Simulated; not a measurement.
# The substitutional impurity Ru_Si in SiO2 (P3_121) at charge +1

Wanted: the geometry of Ru_Si at charge +1 in SiO2 (P3_121), and the states that it brings. We take a cell of 72 host atoms with 1 Si taken out and 1 Ru put in.

Program: an electronic-structure code. Level of theory: plane-wave PAW DFT, r2SCAN; relaxation and single points of a defect supercell at fixed charge in a uniform background. Results are calculated unless marked as measured.

**1. The structure**

The cell holds 72 atoms: 23 Si, 48 O and 1 Ru. Its edges and angles: a = 9.842 Å, b = 9.842 Å, c = 10.833 Å, α = 90.0°, β = 90.0°, γ = 120.0°. It derives from SiO2 (space group P3_121). Nearest the centre at fractional (0.266, 0.266, 0.500): Ru10 at 0.00 Å, O9 at 1.61 Å, O14 at 1.61 Å, O16 at 1.62 Å, O4 at 1.62 Å, Si30 at 3.06 Å, Si38 at 3.06 Å, Si12 at 3.06 Å. The cell carries charge +1.

The host's dielectric constants go in as inputs: (2.49, 2.49, 2.52) for the electrons alone, (4.64, 4.64, 4.86) with the ions, computed on the host (DFPT, PBEsol, on the r2SCAN cell), and a cell off the functional's own equilibrium shifts the ionic part.

The cell's shortest repeat is 9.8 Å.

Spin is on, and the cell's moment is fixed at 1 μB.

**2. Geometry, r2SCAN**

Each atom starts 0.05 Å or so off its site in a random direction: a symmetric start keeps its symmetry, and would miss off-centre moves and Jahn–Teller distortions. Forces are taken at one point at (¼, ¼, ¼). The cell holds 1 electron fewer than the neutral one, with a uniform background that keeps it neutral on the whole. The electron count is odd, so at least one spin is unpaired; this run locks the moment at 1 μB.

Contents of qp1_M1.relax/input.yaml:

```yaml
crystal:
  lattice:
    - [9.84220413, 0.0, 0.0]
    - [-4.92110207, 8.52359881, 0.0]
    - [0.0, 0.0, 10.83306953]
  atoms:
    - { symbol: Si, position: [0.26551436, 0.26551436, 0.0] }
    - { symbol: Si, position: [0.0, 0.23448564, 0.33333333] }
    - { symbol: Si, position: [0.23448564, 0.0, 0.16666667] }
    - { symbol: O, position: [0.13451903, 0.2066065, 0.39229212] }
    - { symbol: O, position: [0.2933935, 0.42791253, 0.05895878] }
    - { symbol: O, position: [0.07208747, 0.36548097, 0.22562545] }
    - { symbol: O, position: [0.2066065, 0.13451903, 0.10770788] }
    - { symbol: O, position: [0.36548097, 0.07208747, 0.27437455] }
    - { symbol: O, position: [0.42791253, 0.2933935, 0.44104122] }
    - { symbol: Ru, position: [0.26551436, 0.26551436, 0.5], spin: 1.0 }
    - { symbol: Si, position: [0.0, 0.23448564, 0.83333333] }
    - { symbol: Si, position: [0.23448564, 0.0, 0.66666667] }
    - { symbol: O, position: [0.13451903, 0.2066065, 0.89229212] }
    - { symbol: O, position: [0.2933935, 0.42791253, 0.55895878] }
    - { symbol: O, position: [0.07208747, 0.36548097, 0.72562545] }
    - { symbol: O, position: [0.2066065, 0.13451903, 0.60770788] }
    - { symbol: O, position: [0.36548097, 0.07208747, 0.77437455] }
    - { symbol: O, position: [0.42791253, 0.2933935, 0.94104122] }
    - { symbol: Si, position: [0.26551436, 0.76551436, 0.0] }
    - { symbol: Si, position: [0.0, 0.73448564, 0.33333333] }
    - { symbol: Si, position: [0.23448564, 0.5, 0.16666667] }
    - { symbol: O, position: [0.13451903, 0.7066065, 0.39229212] }
    - { symbol: O, position: [0.2933935, 0.92791253, 0.05895878] }
    - { symbol: O, position: [0.07208747, 0.86548097, 0.22562545] }
    - { symbol: O, position: [0.2066065, 0.63451903, 0.10770788] }
    - { symbol: O, position: [0.36548097, 0.57208747, 0.27437455] }
    - { symbol: O, position: [0.42791253, 0.7933935, 0.44104122] }
    - { symbol: Si, position: [0.26551436, 0.76551436, 0.5] }
    - { symbol: Si, position: [0.0, 0.73448564, 0.83333333] }
    - { symbol: Si, position: [0.23448564, 0.5, 0.66666667] }
    - { symbol: O, position: [0.13451903, 0.7066065, 0.89229212] }
    - { symbol: O, position: [0.2933935, 0.92791253, 0.55895878] }
    - { symbol: O, position: [0.07208747, 0.86548097, 0.72562545] }
    - { symbol: O, position: [0.2066065, 0.63451903, 0.60770788] }
    - { symbol: O, position: [0.36548097, 0.57208747, 0.77437455] }
    - { symbol: O, position: [0.42791253, 0.7933935, 0.94104122] }
    - { symbol: Si, position: [0.76551436, 0.26551436, 0.0] }
    - { symbol: Si, position: [0.5, 0.23448564, 0.33333333] }
    - { symbol: Si, position: [0.73448564, 0.0, 0.16666667] }
    - { symbol: O, position: [0.63451903, 0.2066065, 0.39229212] }
    - { symbol: O, position: [0.7933935, 0.42791253, 0.05895878] }
    - { symbol: O, position: [0.57208747, 0.36548097, 0.22562545] }
    - { symbol: O, position: [0.7066065, 0.13451903, 0.10770788] }
    - { symbol: O, position: [0.86548097, 0.07208747, 0.27437455] }
    - { symbol: O, position: [0.92791253, 0.2933935, 0.44104122] }
    - { symbol: Si, position: [0.76551436, 0.26551436, 0.5] }
    - { symbol: Si, position: [0.5, 0.23448564, 0.83333333] }
    - { symbol: Si, position: [0.73448564, 0.0, 0.66666667] }
    - { symbol: O, position: [0.63451903, 0.2066065, 0.89229212] }
    - { symbol: O, position: [0.7933935, 0.42791253, 0.55895878] }
    - { symbol: O, position: [0.57208747, 0.36548097, 0.72562545] }
    - { symbol: O, position: [0.7066065, 0.13451903, 0.60770788] }
    - { symbol: O, position: [0.86548097, 0.07208747, 0.77437455] }
    - { symbol: O, position: [0.92791253, 0.2933935, 0.94104122] }
    - { symbol: Si, position: [0.76551436, 0.76551436, 0.0] }
    - { symbol: Si, position: [0.5, 0.73448564, 0.33333333] }
    - { symbol: Si, position: [0.73448564, 0.5, 0.16666667] }
    - { symbol: O, position: [0.63451903, 0.7066065, 0.39229212] }
    - { symbol: O, position: [0.7933935, 0.92791253, 0.05895878] }
    - { symbol: O, position: [0.57208747, 0.86548097, 0.22562545] }
    - { symbol: O, position: [0.7066065, 0.63451903, 0.10770788] }
    - { symbol: O, position: [0.86548097, 0.57208747, 0.27437455] }
    - { symbol: O, position: [0.92791253, 0.7933935, 0.44104122] }
    - { symbol: Si, position: [0.76551436, 0.76551436, 0.5] }
    - { symbol: Si, position: [0.5, 0.73448564, 0.83333333] }
    - { symbol: Si, position: [0.73448564, 0.5, 0.66666667] }
    - { symbol: O, position: [0.63451903, 0.7066065, 0.89229212] }
    - { symbol: O, position: [0.7933935, 0.92791253, 0.55895878] }
    - { symbol: O, position: [0.57208747, 0.86548097, 0.72562545] }
    - { symbol: O, position: [0.7066065, 0.63451903, 0.60770788] }
    - { symbol: O, position: [0.86548097, 0.57208747, 0.77437455] }
    - { symbol: O, position: [0.92791253, 0.7933935, 0.94104122] }
  host:
    repeats: [2, 2, 2]
    atoms:
      - { symbol: Si, position: [0.53102872, 0.53102872, 0.0] }
      - { symbol: Si, position: [0.0, 0.46897128, 0.66666667] }
      # ... 7 more atoms of the perfect host
total_charge: 1
basis:
  ecutwfc: 500
  xc_grid: 2
hamiltonian:
  xc: r2scan
  pseudopotentials: { kind: paw, paw: { folder: soft_1 } }
kpoints:
  mp_grid: { grid: [1, 1, 1], shift: [0.25, 0.25, 0.25] }
magnetization:
  spin_polarized: true
  initial_magnetization: 1
  spin_locking: { lock_magnetization: hard }
scf:
  occupations: { method: fixed }
  max_iter: 80
output:
  forces: true
  charged_corrections:
    epsilon: [2.49, 2.49, 2.52]
    static_epsilon: [4.64, 4.64, 4.86]
    defect_position: [0.265514, 0.265514, 0.5]
relax:
  f_tol: 0.02
  max_steps: 80
  random_displacement: { amplitude: 0.05, seed: 6159 }
checkpoint:
  write: "../qp1_M1.relax.run"
  compress: false
  write_wavefunctions: true
  write_every: 100000
```

Started as:

```bash
$ dft run input.yaml --threads 4 --pin off --max-ram 15073MiB --backend cpu --events-out ev --progress --plain --runs-dir out
```

Numbers of over 12 decimals in the logs are rounded to 6 here.

The program printed:

```text
[... repeated set-up lines and file paths are left out, and long positions are rounded to six places ...]
Warning: This run holds its total moment fixed (magnetization.spin_locking.lock_magnetization: hard) and mixes its density by anderson or broyden (scf.mixing.algorithm, typed or taken by auto). [...]
Engine: dft, aarch64-unknown-linux-gnu
Pseudopotentials: kind: paw
Pseudopotential: Si, paw, valence charge 4, recommended cutoff 500 eV (meta_gga), soft_1/Si.paw
Pseudopotential: O, paw, valence charge 6, recommended cutoff 500 eV (meta_gga), soft_1/O.paw
Pseudopotential: Ru, paw, valence charge 16, recommended cutoff 500 eV (meta_gga), soft_1/Ru.paw
Functional definition: r2SCAN
  parameter k0 = 0.174
  parameter k1 = 0.065
  parameter a1 = 4.9479
  exchange = r2scan_x(k0 = k0, k1 = k1, a1 = a1)
  correlation = r2scan_c
Crystal: 72 atoms, lattice volume = 908.797 Å³
Basis set: ecut = 500 eV, 23025 PW (Γ), exchange–correlation on 144×144×160 points (8 copies of the dense FFT grid, shifted against one another)
Bands: 270, of which v1, the nominal top of the filled ones, is band 198 counted from 1 (197 counted from 0)
Symmetry: 1 space group operations
k-points: 1
Non-local potential: Si, projectors of the file, l = 0: 2, l = 1: 2, l = 2: 1
Non-local potential: O, projectors of the file, l = 0: 2, l = 1: 2, l = 2: 1
Non-local potential: Ru, projectors of the file, l = 0: 3, l = 1: 2, l = 2: 2, l = 3: 1
PAW form: soft (Blöchl's): semilocal exchange-correlation on the pseudo side does not see the compensation charge
PAW frozen core: Si, regenerated for the run's functional (the file was generated under x = pbe(κ = 0.804, μ = 0.219515), c = pbe(β = 0.066725))
PAW frozen core: O, regenerated for the run's functional (the file was generated under x = pbe(κ = 0.804, μ = 0.219515), c = pbe(β = 0.066725))
PAW frozen core: Ru, regenerated for the run's functional (the file was generated under x = pbe(κ = 0.804, μ = 0.219515), c = pbe(β = 0.066725))
PAW one-centre angular grid: Si, 302 points (default); XC on 160 Gauss nodes
PAW one-centre angular grid: O, 302 points (default); XC on 160 Gauss nodes
PAW one-centre angular grid: Ru, 590 points (default); XC on 160 Gauss nodes
Initial density: superposition of atomic densities (chi_scale 0.1, normalization cell, long waves kept (reshape's long-wave potential 0.28 eV rms))
Starting moments: Σ|m| = 1 μB on 1 of 72 sites
Initial wavefunctions: pseudopotential atomic-orbital guess
Functional: x = r2scan, c = r2scan; τ floored in thin density (d = 2e-4 eV/Å³)
SCF iter   1: F=—  HF=-47993.129754 eV  |F-HF|=—  |Δ(HF+E_count)|=         —  Δρ=6.84e-2 (↑6.84e-2 ↓6.79e-2)  dr2=1.50e2  dr2_τ=4.36e0  dr2_m=2.81e-1  M=1.000 μB ∫|m|=1.052 μB  β_m=1.20  ethr=3.10e-3  ⟨swp⟩=5.0  Hψ=1753  notcnv=0  defer=140
preconditioner: auto → Resta (q_TF=auto, 2.375 Å⁻¹)  ε∞=2.6  [insulator: Δε(μ)=0.136 eV  Ē_g=18.956 eV  n_scr=212 (ndim 8)  ℏωp=24.2 eV  f_vac=0.006  ε∞_Penn≈2.6]
spin=Collinear: Resta preconditioning applied to the charge; magnetization (m = ρ↑ − ρ↓) channel mixes plain (no charge-response kernel on spin).
SCF iter   2: F=—  HF=-47962.921160 eV  |F-HF|=—  |Δ(HF+E_count)|=    3.02e1  Δρ=3.32e-2 (↑3.32e-2 ↓3.30e-2)  dr2=3.72e1  dr2_τ=4.71e-1  dr2_m=3.55e-3  M=1.000 μB ∫|m|=1.090 μB  β_m=1.20  ethr=3.10e-3  ⟨swp⟩=3.0  Hψ=963  notcnv=0  defer=140  κ⁻¹=1.0e0(r=1)
SCF iter   3: F=—  HF=-47960.187512 eV  |F-HF|=—  |Δ(HF+E_count)|=    2.73e0  Δρ=1.66e-2 (↑1.66e-2 ↓1.66e-2)  dr2=5.04e0  dr2_τ=9.16e-2  dr2_m=1.46e-3  M=1.000 μB ∫|m|=1.101 μB  β_m=1.20  ethr=3.10e-3  ⟨swp⟩=3.0  Hψ=923  notcnv=0  defer=141  κ⁻¹=5.1e-2(r=2)
SCF iter   4: F=—  HF=-47960.788835 eV  |F-HF|=—  |Δ(HF+E_count)|=   6.01e-1  Δρ=1.02e-2 (↑1.02e-2 ↓1.02e-2)  dr2=1.61e0  dr2_τ=3.83e-2  dr2_m=5.18e-4  M=1.000 μB ∫|m|=1.099 μB  β_m=1.20  ethr=1.28e-3  ⟨swp⟩=2.0  Hψ=407  notcnv=0  defer=141  κ⁻¹=7.2e-3(r=3)
SCF iter   5: F=—  HF=-47961.075902 eV  |F-HF|=—  |Δ(HF+E_count)|=   2.87e-1  Δρ=1.73e-3 (↑1.53e-3 ↓1.73e-3)  dr2=6.33e-2  dr2_τ=1.64e-3  dr2_m=8.42e-4  M=1.000 μB ∫|m|=1.096 μB  β_m=1.20  ethr=4.08e-4  ⟨swp⟩=3.5  Hψ=803  notcnv=0  defer=141  κ⁻¹=3.9e-4(r=4)
SCF iter   6: F=—  HF=-47961.095151 eV  |F-HF|=—  |Δ(HF+E_count)|=   1.92e-2  Δρ=1.28e-3 (↑9.94e-4 ↓1.28e-3)  dr2=2.18e-2  dr2_τ=5.47e-4  dr2_m=3.61e-4  M=1.000 μB ∫|m|=1.097 μB  β_m=1.20  ethr=1.60e-5  ⟨swp⟩=3.0  Hψ=882  notcnv=0  defer=141  κ⁻¹=1.2e-4(r=5)
SCF iter   7: F=—  HF=-47961.101979 eV  |F-HF|=—  |Δ(HF+E_count)|=   6.83e-3  Δρ=8.32e-4 (↑6.93e-4 ↓8.32e-4)  dr2=8.71e-3  dr2_τ=1.66e-4  dr2_m=7.22e-5  M=1.000 μB ∫|m|=1.097 μB  β_m=1.20  ethr=5.51e-6  ⟨swp⟩=3.0  Hψ=882  notcnv=0  defer=141  κ⁻¹=2.8e-5(r=6)
SCF iter   8: F=—  HF=-47961.106492 eV  |F-HF|=—  |Δ(HF+E_count)|=   4.51e-3  Δρ=3.20e-4 (↑3.20e-4 ↓1.73e-4)  dr2=8.43e-4  dr2_τ=2.41e-5  dr2_m=9.80e-5  M=1.000 μB ∫|m|=1.096 μB  β_m=1.20  ethr=2.21e-6  ⟨swp⟩=2.5  Hψ=806  notcnv=0  defer=141  κ⁻¹=8.2e-6(r=7)
SCF iter   9: F=—  HF=-47961.107519 eV  |F-HF|=—  |Δ(HF+E_count)|=   1.03e-3  Δρ=3.51e-4 (↑9.48e-5 ↓3.51e-4)  dr2=4.47e-4  dr2_τ=3.13e-5  dr2_m=2.65e-4  M=1.000 μB ∫|m|=1.097 μB  β_m=1.20  ethr=2.14e-7  ⟨swp⟩=2.0  Hψ=802  notcnv=0  defer=141  κ⁻¹=2.3e-6(r=8)
[...]
relax step  12: F+E_penalty+E_count = -47969.53479383 eV  Δ(F+E_penalty+E_count) = -1.596e-4 eV  max|allowed force component| = 6.192e-3 eV/Å  Δτ_max = 0.0073 Å  (11 SCF iters, accepted)
NSCF: frozen V_eff on 1 k-points
the band table was solved once a step of the walk had ended and its energy, with any forces and stress, was formed, with the checks that follow a solve (2902 applications of the Hamiltonian). They found nothing against the state; [...]
iter 1 solved again at ethr=1.00e-12 eV; its pass at ethr=3.10e-3 eV (dr2=3.15e-9 eV) is discarded
SCF iter   1: F=—  HF=-47969.534794 eV  |F-HF|=—  |Δ(HF+E_count)|=         —  Δρ=4.13e-7 (↑4.06e-7 ↓4.13e-7)  dr2=3.11e-9  dr2_τ=8.67e-11  dr2_m=3.63e-11  M=1.000 μB ∫|m|=1.122 μB  β_m=1.20  ethr=1.00e-12  ⟨swp⟩=2.0  Hψ=1885  notcnv=0
SCF iter   2: F=-47969.534794 eV  HF=-47969.534794 eV  |F-HF|=2.26e-9  |Δ(HF+E_count)|=   1.77e-9  Δρ=3.00e-7 (↑2.96e-7 ↓3.00e-7)  dr2=1.90e-9  dr2_τ=4.07e-11  dr2_m=8.30e-12  M=1.000 μB ∫|m|=1.122 μB  ethr=1.00e-12  ⟨swp⟩=2.0  Hψ=943  notcnv=0
SCF 13 converged in 2 iterations: F = -47969.534794 eV  dr2 = 1.90e-9
NSCF: frozen V_eff on 1 k-points
the band table was solved once a step of the walk had ended and its energy, with any forces and stress, was formed, with the checks that follow a solve (1888 applications of the Hamiltonian). They found nothing against the state; [...]
SCF converged after 2 iterations
Stability not checked: this state was not tested for a lower state beside it, because the mixer in use, unlike msr1, does not test its closes by its own steps (another_mixer; see scf.mixing.algorithm and scf.lower_state_search)
Magnetization: 1.0000 μB (198.0000 up, 197.0000 down)
Absolute magnetization: 1.1269 μB (∫|ρ↑−ρ↓|, with the PAW one-centre terms)
Spin contamination: 0.0068 ħ² per cell (⟨S²⟩ above its minimum at these occupations)
Per-site moments (μB) at R_I (Å): [(-1.596825737581699e-6, 0.665579), (-6.57590539971161e-5, 0.658461), (3.756043791969462e-5, 0.664281), [... 69 left out ...]
Free energy (F): -47969.534794 eV
Harris-Foulkes:  -47969.534794 eV  (|F-HF|=2.26e-9)
Internal energy: -47969.534794 eV  (E = F + TS)
E sigma→0 (E₀):  -47969.534794 eV
Fermi energy:    3.580719 (↑ 3.295640, ↓ 3.580719) eV
--- Per-component energies (eV) ---
  E_band       = -2255.195001
  E_kinetic    = 9784.648378
  E_local      = -26173.845268  (includes V_loc(G=0)·N_el)
  E_nonlocal   = 3378.492728
  E_hartree    = 9647.256098
  E_xc         = -4816.945947
  E_vxc        = -6388.401707  (∫ρ·V_xc dr)
  E_paw        = -23398.814343  (= ΣΔE_a)
  E_vpaw       = -2553.068563  (= ΣTr[D̂ρ^β])
  E_aug_tail   = 0.014100  (compensation charges beyond the density's cutoff)
  E_vtau       = 402.453015  (kinetic-family band-sum trace: ∫τ·v_τ [+ j·A + Jᵃ·Aᵃ] dr)
  E_ewald      = -16386.738452
  E_core_change = -3.602088  (= ΣΔE_core)
  E_smearing   = -0.000000  (= −TS)
  E_closure    = 0.000000  (closes the sum)
  E_deformation_potential = 12.033371  (in the stress; not in F)
  Σ components = -47969.534794   (vs F -47969.534794, Δ=0.00e0)
--- Forces (eV/Å), atoms counted from 1 ---
  atom   1  Si     0.00016736     0.00092022    -0.00077500
  atom   2  Si    -0.00310565     0.00261755    -0.00485625
  [... 1 atom left out ...]
  atom   4  O      0.00210003    -0.00122092     0.00574232
  [... 4 atoms left out ...]
  atom   9  O     -0.00070482    -0.00049981     0.00195127
  atom  10  Ru    -0.00331387    -0.00366769     0.00214102
  [... 1 atom left out ...]
  atom  12  Si    -0.00038797     0.00225042    -0.00312740
  [... 1 atom left out ...]
  atom  14  O      0.00335975    -0.00373915    -0.00289463
  [... 1 atom left out ...]
  atom  16  O      0.00617227     0.00008007    -0.00052667
  [... 13 atoms left out ...]
  atom  30  Si    -0.00570607     0.00401637     0.00526959
  [... 1 atom left out ...]
  atom  32  O      0.00005992     0.00146110     0.00060957
  [... 5 atoms left out ...]
  atom  38  Si    -0.00037658     0.00071665    -0.00193528
  [... 34 atoms left out ...]
  max |Σ_I F_I| component: 1.57e-3 eV/Å
--- Charged-cell corrections in eV (Makov–Payne, q = +1.000 e, ε = [4.640, 4.640, 4.860]) ---
  F (periodic)     = -47969.534794  (uncorrected; the corrections below are reported, never added to it)
  E_corr1          = +0.447975  (monopole, q²α_M/2ε̄L, of the cell on which ε is isotropic)
  F Makov-Payne    = -47969.086819  (F + E_corr1; no measured alignment; for a localised charge, not one spread in a band: unchecked)
  no potential alignment in this run, which stands beside a crystal: run the host's input off dft write-host-input, and read the two finished runs by dft place-levels (neither reads a slab, a wire or a sheet, whose cell leaves a vacuum)
--- Band table (eV) ---
  k-point 0 ↑: bands = ["-73.5491", "-43.3509", "-42.6964", "-42.3624", [... 262 left out ...] "15.0359", "15.1160", "15.1561", "15.2111"]
  k-point 0 ↓: bands = ["-72.9329", "-42.4742", "-42.1668", "-41.8163", [... 262 left out ...] "15.0450", "15.1211", "15.1625", "15.2177"]
--- Relaxed structure (12 steps of the walk, 11 accepted, 0 SCFs on fresh bases) ---
  F+E_penalty+E_count = -47969.53479383 eV   max|allowed force component| = 6.192e-3 eV/Å
  atoms:
    - { symbol: Si, position: [0.267308, 0.269621, -7.283685063252272e-5] }
    - { symbol: Si, position: [-0.004774, 0.234579, 0.324237] }
    [... 1 atom left out ...]
    - { symbol: O, position: [0.145429, 0.210500, 0.365589] }
    [... 4 atoms left out ...]
    - { symbol: O, position: [0.443949, 0.289564, 0.455675] }
    - { symbol: Ru, position: [0.257562, 0.270807, 0.509790] }
    [... 1 atom left out ...]
    - { symbol: Si, position: [0.231078, -0.012787, 0.672602] }
    [... 1 atom left out ...]
    - { symbol: O, position: [0.318758, 0.468603, 0.556512] }
    [... 1 atom left out ...]
    - { symbol: O, position: [0.180170, 0.116134, 0.621474] }
    [... 13 atoms left out ...]
    - { symbol: Si, position: [0.235453, 0.516476, 0.672929] }
    [... 1 atom left out ...]
    - { symbol: O, position: [0.294804, 0.935336, 0.555584] }
    [... 5 atoms left out ...]
    - { symbol: Si, position: [0.503355, 0.231100, 0.332318] }
    [... 34 atoms left out ...]
```

Elapsed: 11 min, on 4 threads of Arm Neoverse V1, shared host; peak memory 3.7 GiB.

The steps of the relaxation:

```
step  energy less that of the first step (eV)  largest force component (eV/Å)
   1                                   0.0000                         13.9872
   2                                  -6.3417                          3.2981
   3                                  -8.1997                          0.6238
   4                                  -8.3651                          0.5007
   5                                  -8.2707                          1.8454
   6                                  -8.3874                          0.3068
   7                                  -8.4156                          0.1854
   8                                  -8.4226                          0.2050
   9                                  -8.4246                          0.1735
  10                                  -8.4258                          0.0901
  11                                  -8.4262                          0.0281
  12                                  -8.4264                          0.0062
```

Relaxation step 5 was tried and not accepted.

The atoms that moved most (Å, from the sites as typed, ahead of the random displacement, the mean shift of all atoms taken out):

```
atom      dx      dy      dz  length
 O14   0.047   0.346  -0.025   0.350
  O4   0.086   0.032  -0.288   0.302
 O16  -0.172  -0.158   0.151   0.278
  O9   0.175  -0.034   0.160   0.239
Si30  -0.074   0.139   0.069   0.172
Ru10  -0.106   0.044   0.107   0.157
 O33   0.053  -0.136   0.006   0.146
 O35  -0.083   0.054   0.089   0.133
```

The largest force component ends at 0.0062 eV/Å, within the tolerance of 0.02 eV/Å. The energy fell by 8.43 eV, counted from the randomly displaced start.

Neighbours of Ru10 at the end:

```
atom  distance (Å)
 O16         1.789
 O14         1.799
  O4         1.832
  O9         1.845
Si30         3.089
 Si2         3.149
Si12         3.200
 O15         3.241
Si38         3.263
```

[end of part 1 of 2]

[Logs are printed without paths, hosts, clocks, repeated set-up lines and the standing remarks that a program may print on its own settings, such as how far it seeks lower states.]

[Hosts, paths, dates, database ids (printed as entryN), source tags and the programs' standing remarks are cut or masked in the printed files.]

[A defect's name tells the site on which it was built; relaxed atoms can leave that site.]

[For some hosts the program warned that the k-mesh of the response run may be too coarse for force constants and the static dielectric constant; such warnings are not shown here.]
